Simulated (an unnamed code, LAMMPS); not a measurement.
# Liquid Al34Mg23Si43 (at. %) at 1700 K (115 atoms): cost and accuracy of settings

Aim: see how far forces, energy and pressure of liquid Al34Mg23Si43 (at. %) at 1700 K (115 atoms) move when the settings change, and what each change costs. A setting counts as converged where the r.m.s. difference of forces stays under 1 % of the r.m.s. force.

Program: the unnamed code. Level of theory: Kohn-Sham DFT, PBE, PAW (set soft_2), plane waves. Results are calculated unless marked as measured.

Report form: the programs' logs are mostly left out.

### Step 1. Set-up

The cell holds 115 atoms: 39 Al, 26 Mg and 50 Si. Cell: a = 14.319 Å, b = 14.319 Å, c = 14.319 Å, α = 90.0°, β = 90.0°, γ = 90.0°. 115 atoms (39 Al, 26 Mg, 50 Si) placed at random at 2.19 g/cm³, melted at 2000 K for 10 ps at fixed volume with the MEAM Al-Si-Mg-Cu-Fe potential (Jelinek et al., Phys. Rev. B 85, 245102 (2012)). Snapshot at the end of a hold of 10 ps at 1700 K and zero pressure.

What the set-up can't give: The network of bonds at the start is that of the classical potential that made the cell, and needn't be the one that DFT or experiment would give. The electron count is odd and the run has no spin polarisation, so levels at the top are partly filled by construction. Only the Γ point is sampled in the main run, in a cell whose shortest periodic width is 14 Å.

### Step 2. The classical run that made the cell

A classical potential makes the cell.

This step: classical MD, MEAM Al-Si-Mg-Cu-Fe potential (Jelinek et al., Phys. Rev. B 85, 245102 (2012)) (LAMMPS 22 Jul 2025 - Update 4).

in.lmp

```
# melt-quench of Al39Mg26Si50
units metal
atom_style atomic
boundary p p p
region box block 0 13.2896 0 13.2896 0 13.2896
create_box 3 box
mass 1 26.9815   # Al
mass 2 24.3050   # Mg
mass 3 28.0850   # Si
create_atoms 1 random 39 574347 NULL overlap 1.97 maxtry 2000
create_atoms 2 random 26 574354 NULL overlap 1.97 maxtry 2000
create_atoms 3 random 50 574361 NULL overlap 1.97 maxtry 2000
pair_style meam
pair_coeff * * library.meam AlS SiS MgS CuS FeS AlSiMgCuFe.meam AlS MgS SiS
neigh_modify delay 0 every 1 check yes
thermo_style custom step time temp pe press density
thermo_modify norm yes
timestep 0.002
thermo 100
min_style cg
minimize 1e-4 1e-4 200 2000
reset_timestep 0
velocity all create 2000 574348 mom yes dist gaussian
fix lim all nve/limit 0.05
fix lan all langevin 2000 2000 0.2 574349 zero yes
thermo 500
run 1000 post no
unfix lim
unfix lan
thermo 833
fix md all nvt temp 2000 2000 0.2
run 5000 post no
unfix md
thermo 833
fix md all npt temp 2000 1700 0.2 iso 0 0 2
run 2500 post no
unfix md
compute msd all msd com yes
thermo 1250
fix md all npt temp 1700 1700 0.2 iso 0 0 2
run 5000 post no
print "== T1700: mean square displacement over the hold $(c_msd[4]:%.2f) A^2"
unfix md
uncompute msd
write_dump all custom T1700.dump id type xs ys zs modify sort id
```

Run with:

```bash
$ lmp -in in.lmp -log none -nocite
```

### Step 3. Plane-wave single point

The first run fixes the reference, at a cutoff of 420 eV.

input.yaml

```yaml
crystal:
  lattice:
    - [14.31939, 0.0, 0.0]
    - [0.0, 14.31939, 0.0]
    - [0.0, 0.0, 14.31939]
  atoms:
    - { symbol: Al, position: [0.87731, 0.09955, 0.64766] }
    - { symbol: Al, position: [0.70371, 0.7812, 0.9962] }
    - { symbol: Al, position: [0.18402, 0.62195, 0.24459] }
    - { symbol: Al, position: [0.53908, 0.83532, 0.90946] }
    - { symbol: Al, position: [0.20824, 0.52065, 0.94961] }
    - { symbol: Al, position: [0.68909, 0.35807, 0.44872] }
    - { symbol: Al, position: [0.71122, 0.53821, 0.30938] }
    - { symbol: Al, position: [0.86072, 0.67444, 0.76538] }
    - { symbol: Al, position: [0.69704, 0.97078, 0.00879] }
    - { symbol: Al, position: [0.29963, 0.52398, 0.7324] }
    - { symbol: Al, position: [0.12036, 0.37414, 0.68497] }
    - { symbol: Al, position: [0.98234, 0.83955, 0.7303] }
    - { symbol: Al, position: [0.08065, 0.61859, 0.70608] }
    - { symbol: Al, position: [0.84918, 0.63441, 0.96414] }
    - { symbol: Al, position: [0.1055, 0.76864, 0.91583] }
    - { symbol: Al, position: [0.92885, 0.95654, 0.1207] }
    - { symbol: Al, position: [0.93922, 0.42871, 0.7444] }
    - { symbol: Al, position: [0.09351, 0.80709, 0.39064] }
    - { symbol: Al, position: [0.10653, 0.71072, 0.08585] }
    - { symbol: Al, position: [0.76362, 0.27384, 0.2636] }
    - { symbol: Al, position: [0.42313, 0.4699, 0.91126] }
    - { symbol: Al, position: [0.75457, 0.62011, 0.12253] }
    - { symbol: Al, position: [0.13725, 0.35058, 0.10992] }
    - { symbol: Al, position: [0.25437, 0.3369, 0.93067] }
    - { symbol: Al, position: [0.79037, 0.0979, 0.82829] }
    - { symbol: Al, position: [0.05226, 0.34861, 0.31101] }
    - { symbol: Al, position: [0.70308, 0.02495, 0.31064] }
    - { symbol: Al, position: [0.33321, 0.77713, 0.72497] }
    - { symbol: Al, position: [0.01159, 0.54894, 0.93044] }
    - { symbol: Al, position: [0.89489, 0.9193, 0.36477] }
    - { symbol: Al, position: [0.57374, 0.85896, 0.12439] }
    - { symbol: Al, position: [0.69323, 0.16412, 0.55798] }
    - { symbol: Al, position: [0.07827, 0.93924, 0.01938] }
    - { symbol: Al, position: [0.91706, 0.78104, 0.01057] }
    - { symbol: Al, position: [0.8389, 0.75951, 0.59654] }
    - { symbol: Al, position: [0.09034, 0.97755, 0.51445] }
    - { symbol: Al, position: [0.28582, 0.44456, 0.0808] }
    - { symbol: Al, position: [0.94759, 0.1028, 0.26482] }
    - { symbol: Al, position: [0.9955, 0.65901, 0.26374] }
    - { symbol: Mg, position: [0.52883, 0.51805, 0.68353] }
    - { symbol: Mg, position: [0.31567, 0.13498, 0.95396] }
    - { symbol: Mg, position: [0.34162, 0.43305, 0.4007] }
    - { symbol: Mg, position: [0.63979, 0.6699, 0.80977] }
    - { symbol: Mg, position: [0.32387, 0.97642, 0.71609] }
    - { symbol: Mg, position: [0.78806, 0.85556, 0.17992] }
    - { symbol: Mg, position: [0.76369, 0.38549, 0.08627] }
    - { symbol: Mg, position: [0.57289, 0.81023, 0.6672] }
    - { symbol: Mg, position: [0.69062, 0.77853, 0.40372] }
    - { symbol: Mg, position: [0.29159, 0.20555, 0.73652] }
    - { symbol: Mg, position: [0.83716, 0.54731, 0.59517] }
    - { symbol: Mg, position: [0.18803, 0.15456, 0.2496] }
    - { symbol: Mg, position: [0.39813, 0.99739, 0.09447] }
    - { symbol: Mg, position: [0.62964, 0.30192, 0.66083] }
    - { symbol: Mg, position: [0.34862, 0.2297, 0.53153] }
    - { symbol: Mg, position: [0.25813, 0.9237, 0.36804] }
    - { symbol: Mg, position: [0.90439, 0.26021, 0.79364] }
    - { symbol: Mg, position: [0.57831, 0.13311, 0.90319] }
    - { symbol: Mg, position: [0.45728, 0.57132, 0.09373] }
    - { symbol: Mg, position: [0.60453, 0.37669, 0.88966] }
    - { symbol: Mg, position: [0.33678, 0.82238, 0.88763] }
    - { symbol: Mg, position: [0.48273, 0.21061, 0.2219] }
    - { symbol: Mg, position: [0.36335, 0.76511, 0.47981] }
    - { symbol: Mg, position: [0.88846, 0.30628, 0.41486] }
    - { symbol: Mg, position: [0.64578, 0.03712, 0.6883] }
    - { symbol: Mg, position: [0.7714, 0.17788, 0.09385] }
    - { symbol: Si, position: [0.50213, 0.31797, 0.49707] }
    - { symbol: Si, position: [0.91672, 0.61786, 0.12054] }
    - { symbol: Si, position: [0.13807, 0.9228, 0.80032] }
    - { symbol: Si, position: [0.81737, 0.6951, 0.28397] }
    - { symbol: Si, position: [0.23291, 0.4379, 0.25428] }
    - { symbol: Si, position: [0.97633, 0.22773, 0.06837] }
    - { symbol: Si, position: [0.42082, 0.99061, 0.90353] }
    - { symbol: Si, position: [0.82244, 0.49886, 0.83896] }
    - { symbol: Si, position: [0.60495, 0.05228, 0.1727] }
    - { symbol: Si, position: [0.27383, 0.6563, 0.0954] }
    - { symbol: Si, position: [0.55559, 0.18938, 0.38445] }
    - { symbol: Si, position: [0.90367, 0.37813, 0.93499] }
    - { symbol: Si, position: [0.48158, 0.21287, 0.754] }
    [... 31 atom lines left out ...]
    - { symbol: Si, position: [0.42496, 0.63255, 0.59715] }
    - { symbol: Si, position: [0.98587, 0.7085, 0.8519] }
    - { symbol: Si, position: [0.46211, 0.03981, 0.44482] }
    - { symbol: Si, position: [0.48158, 0.22157, 0.04252] }
    - { symbol: Si, position: [0.06846, 0.50155, 0.2817] }
    - { symbol: Si, position: [0.14159, 0.10086, 0.61954] }
kpoints:
  mp_grid: { grid: [1, 1, 1] }
hamiltonian:
  xc: pbe
scf:
  occupations: { method: fermi_dirac, width: 0.025 }
output:
  forces: true
  stress: true
  populations: true
  dos:
    method: { smearing: { sigma: 0.1 } }
    de: 0.1
    projected: { site_lists: { Al: [Al], Mg: [Mg], Si: [Si] } }
  eigenvalues: true
  write_density: true
  write_potential: true
  volumetric_format: npy
```

Run with:

```bash
$ dft run input.yaml --threads 8 --pin off --max-ram 15872MiB --backend cpu --events-out ev --progress --plain --runs-dir out
```

Elapsed: 22 s, on 8 threads of Arm Neoverse V2, shared host; peak memory 3.4 GiB; 2.8 min of CPU time.

Numbers from this run:

- free energy: -102702.2681 eV
- free energy per atom: -893.0632 eV/atom
- SCF cycles: 11
- pressure: -3.839 GPa
- r.m.s. force component: 0.7533 eV/Å
- longest force: 4.287 eV/Å
- Fermi energy: 4.183 eV
- levels partly filled by over 2 per cent: 6
- spilling of the projection: 0.01302

The r.m.s. force component of 0.75 eV/Å and the pressure of -3.8 GPa set the scale for the differences below.

### Step 4. K-mesh 2×2×2

Large cells are often run on few k-points; this run checks whether the reference had enough.

input.yaml, the sections that differ from step 3:

```yaml
kpoints:
  mp_grid: { grid: [2, 2, 2] }
output:
  forces: true
  stress: true
  populations: intrinsic
  dos:
    method: { smearing: { sigma: 0.08 } }
    de: 0.1
    projected: { site_lists: { Al: [Al], Mg: [Mg], Si: [Si] } }
  eigenvalues: true
# crystal, hamiltonian, scf: as in step 3
```

Run time: 3.9 min. Hardware: 8 threads; peak memory 11 GiB.

The program notes that it cut back its work space to fit the memory limit.

Forces differ from the reference by 100 meV/Å r.m.s., 13 % of their size, far over a tolerance of 1 %; the energy by +7.0 meV/atom and the pressure by +0.042 GPa. It took 3.9 min and 11 cycles; the reference's time can't be set against it, since the two runs asked for unlike analyses. This is the tighter run, so the reference isn't converged in this setting (nor is this run shown to be).

### Step 5. Cutoff 200 eV

The basis is cut, and this run measures the price in accuracy. It goes from 420 to 200 eV.

input.yaml, the sections that differ from step 4:

```yaml
kpoints:
  mp_grid: { grid: [1, 1, 1] }
output:
  forces: true
  stress: true
  populations: true
  dos:
    method: { smearing: { sigma: 0.08 } }
    de: 0.1
    projected: { site_lists: { Al: [Al], Mg: [Mg], Si: [Si] } }
  eigenvalues: true
basis:
  ecutwfc: "200 eV"
# crystal, hamiltonian, scf: as in step 4
```

Wall time 9.6 s (8 threads); peak memory 1.5 GiB.

The program notes that the cutoff lies under the one recommended for these potentials.

Forces differ from the reference by 69 meV/Å r.m.s., 9.1 % of their size, far over a tolerance of 1 %; the energy by +527 meV/atom and the pressure by +0.68 GPa. The setting is coarser than the default on purpose.

### Step 6. Accuracy high

The program's preset is set to high. The cutoff stays at 420 eV, so this doesn't test the plane-wave basis.

input.yaml, the sections that differ from step 5:

```yaml
output:
  forces: true
  stress: true
  populations: intrinsic
  dos:
    method: { smearing: { sigma: 0.15 } }
    de: 0.1
    projected: { site_lists: { Al: [Al], Mg: [Mg], Si: [Si] } }
  eigenvalues: true
accuracy: high
# crystal, kpoints, hamiltonian, scf: as in step 5
# basis: removed
```

It took 26 s on 8 threads; peak memory 3.7 GiB; 3.3 min of CPU time.

Forces differ from the reference by 0.005 meV/Å r.m.s., 7.0e-4 % of their size, well within a tolerance of 1 %.

### Step 7. JTH PAW set (900 eV)

Another set of potentials is tried, to see how much of the result hangs on them. Both sets freeze the same number of core electrons. Besides, the cutoff goes from 420 to 900 eV.

This step: Kohn-Sham DFT, PBE, PAW (jth set), plane waves (unnamed code).

input.yaml, the sections that differ from step 6:

```yaml
hamiltonian:
  xc: pbe
  pseudopotentials: { kind: paw, source: jth }
output:
  forces: true
  stress: true
  populations: true
  dos:
    method: { smearing: { sigma: 0.1 } }
    de: 0.1
    projected: { site_lists: { Al: [Al], Mg: [Mg], Si: [Si] } }
  eigenvalues: true
# crystal, kpoints, scf: as in step 6
# accuracy: removed
```

Wall time 76 s (8 threads); peak memory 13 GiB.

Notices of the run: radial quadrature taken.

Keys that differ from the reference: hamiltonian.pseudopotentials.kind = "paw" and hamiltonian.pseudopotentials.source = "jth".

Forces differ from the reference by 2.6 meV/Å r.m.s., 0.35 % of their size. It took 76 s and 14 cycles; the reference's time can't be set against it, since the two runs asked for unlike analyses.

### Step 8. All settings compared

Each row is set against the plane-wave reference (Kohn-Sham DFT, PBE, PAW (set soft_2), plane waves; r.m.s. force component 0.753 eV/Å). Energies are set beside the reference only for runs with its functional, potentials and electron count. The program adds a Pulay correction for the finite basis to its stress, so pressure follows the cutoff otherwise than in a code without one. Times are for 8 threads of Arm Neoverse V2, shared host. The reference's time includes grids, which some other runs skip.

| run | Δ force, r.m.s. (meV/Å) | share of r.m.s. force (%) | Δ energy (meV/atom) | Δ pressure (GPa) | cycles | time | host memory (GiB) |
| --- | --- | --- | --- | --- | --- | --- | --- |
| reference | - | - | - | - | 11 | 22 s | 3.4 |
| k-mesh 2×2×2 | 100 | 13.3 | 7.02 | 0.0419 | 11 | 3.9 min | 11 |
| cutoff 200 eV | 68.8 | 9.13 | 527 | 0.677 | 13 | 9.6 s | 1.5 |
| accuracy high | 0.005 | 7.0e-4 | 0 | 0 | 14 | 26 s | 3.7 |
| JTH PAW set (900 eV) | 2.61 | 0.346 | - | -0.0015 | 14 | 76 s | 13 |

### Step 9. What the reference run shows

With the settings judged, the reference run is read for its physics.

Length of the force by element:

| element | coordination | atoms | mean length of the force (eV/Å) | spread | least | most |
| --- | --- | --- | --- | --- | --- | --- |
| Al | all | 39 | 1.22 | 0.872 | 0.122 | 4.29 |
| Mg | all | 26 | 0.979 | 0.679 | 0.149 | 2.66 |
| Si | all | 50 | 1.02 | 0.613 | 0.153 | 3.28 |

Löwdin charges by element (they lack the spilled electrons, 0.065 e an atom on average):

| element | coordination | atoms | mean charge (e) | spread | least | most |
| --- | --- | --- | --- | --- | --- | --- |
| Al | all | 39 | -0.137 | 0.227 | -0.66 | 0.165 |
| Mg | all | 26 | 1.22 | 0.143 | 0.850 | 1.41 |
| Si | all | 50 | -0.376 | 0.286 | -1.31 | 0.0297 |

States in the cell by windows of 1 eV, zero at the Fermi level; the larger projections on atomic orbitals stand beside the total:

| from (eV) | to (eV) | total | Si p | Al p | Si s | Al s | Mg s |
| --- | --- | --- | --- | --- | --- | --- | --- |
| -18 | -12 | 0.0 | 0.0 | 0.0 | 0.0 | 0.0 | 0.0 |
| -12 | -11 | 0.1 | 0.0 | 0.0 | 0.1 | 0.0 | 0.0 |
| -11 | -10 | 10.1 | 1.2 | 1.4 | 5.5 | 1.4 | 0.4 |
| -10 | -9 | 15.7 | 2.2 | 2.4 | 8.9 | 1.5 | 0.7 |
| -9 | -8 | 22.6 | 3.4 | 3.5 | 12.1 | 2.7 | 0.8 |
| -8 | -7 | 24.5 | 4.5 | 3.7 | 12.7 | 2.6 | 0.9 |
| -7 | -6 | 25.4 | 6.1 | 3.5 | 11.0 | 3.8 | 0.9 |
| -6 | -5 | 29.7 | 8.4 | 5.0 | 8.1 | 6.5 | 1.4 |
| -5 | -4 | 31.3 | 11.2 | 5.8 | 4.3 | 7.7 | 1.9 |
| -4 | -3 | 42.6 | 20.8 | 8.8 | 3.6 | 5.9 | 3.1 |
| -3 | -2 | 54.4 | 28.6 | 13.1 | 3.7 | 4.5 | 3.5 |
| -2 | -1 | 56.1 | 28.9 | 14.1 | 3.7 | 4.3 | 3.3 |
| -1 | 0 | 57.4 | 26.8 | 15.1 | 3.5 | 5.2 | 3.7 |
| 0 | 1 | 60.9 | 26.0 | 17.2 | 3.5 | 5.2 | 3.9 |
| 1 | 2 | 61.6 | 23.4 | 17.0 | 3.3 | 4.5 | 4.1 |
| 2 | 3 | 68.4 | 21.8 | 19.5 | 3.1 | 4.6 | 4.8 |

The stored curve holds about 370 of the 577 electrons; the rest, give or take the few that broadening carries across the Fermi level, lie in deeper levels below its range.

The levels nearest the highest filled one (over half full), pooled over k-points and spins:

| level less the highest filled one (eV) | occupation |
| --- | --- |
| -0.167 | 2.00 |
| -0.108 | 1.98 |
| -0.07 | 1.90 |
| -0.0362 | 1.66 |
| -0.0201 | 1.43 |
| 0 | 1.06 |
| 0.0086 | 0.888 |
| 0.0832 | 0.078 |
| 0.130 | 0.012 |
| 0.172 | 0.002 |
| 0.178 | 0.002 |
| 0.216 | 0 |

(Part 1 of 2 ends here.)

[Logs are printed without paths, hosts, clocks, repeated set-up lines and the standing remarks that a program may print on its own settings, such as how far it seeks lower states.]

[Hosts, paths, dates, database ids (printed as entryN), source tags and the programs' standing remarks are cut or masked in the printed files.]
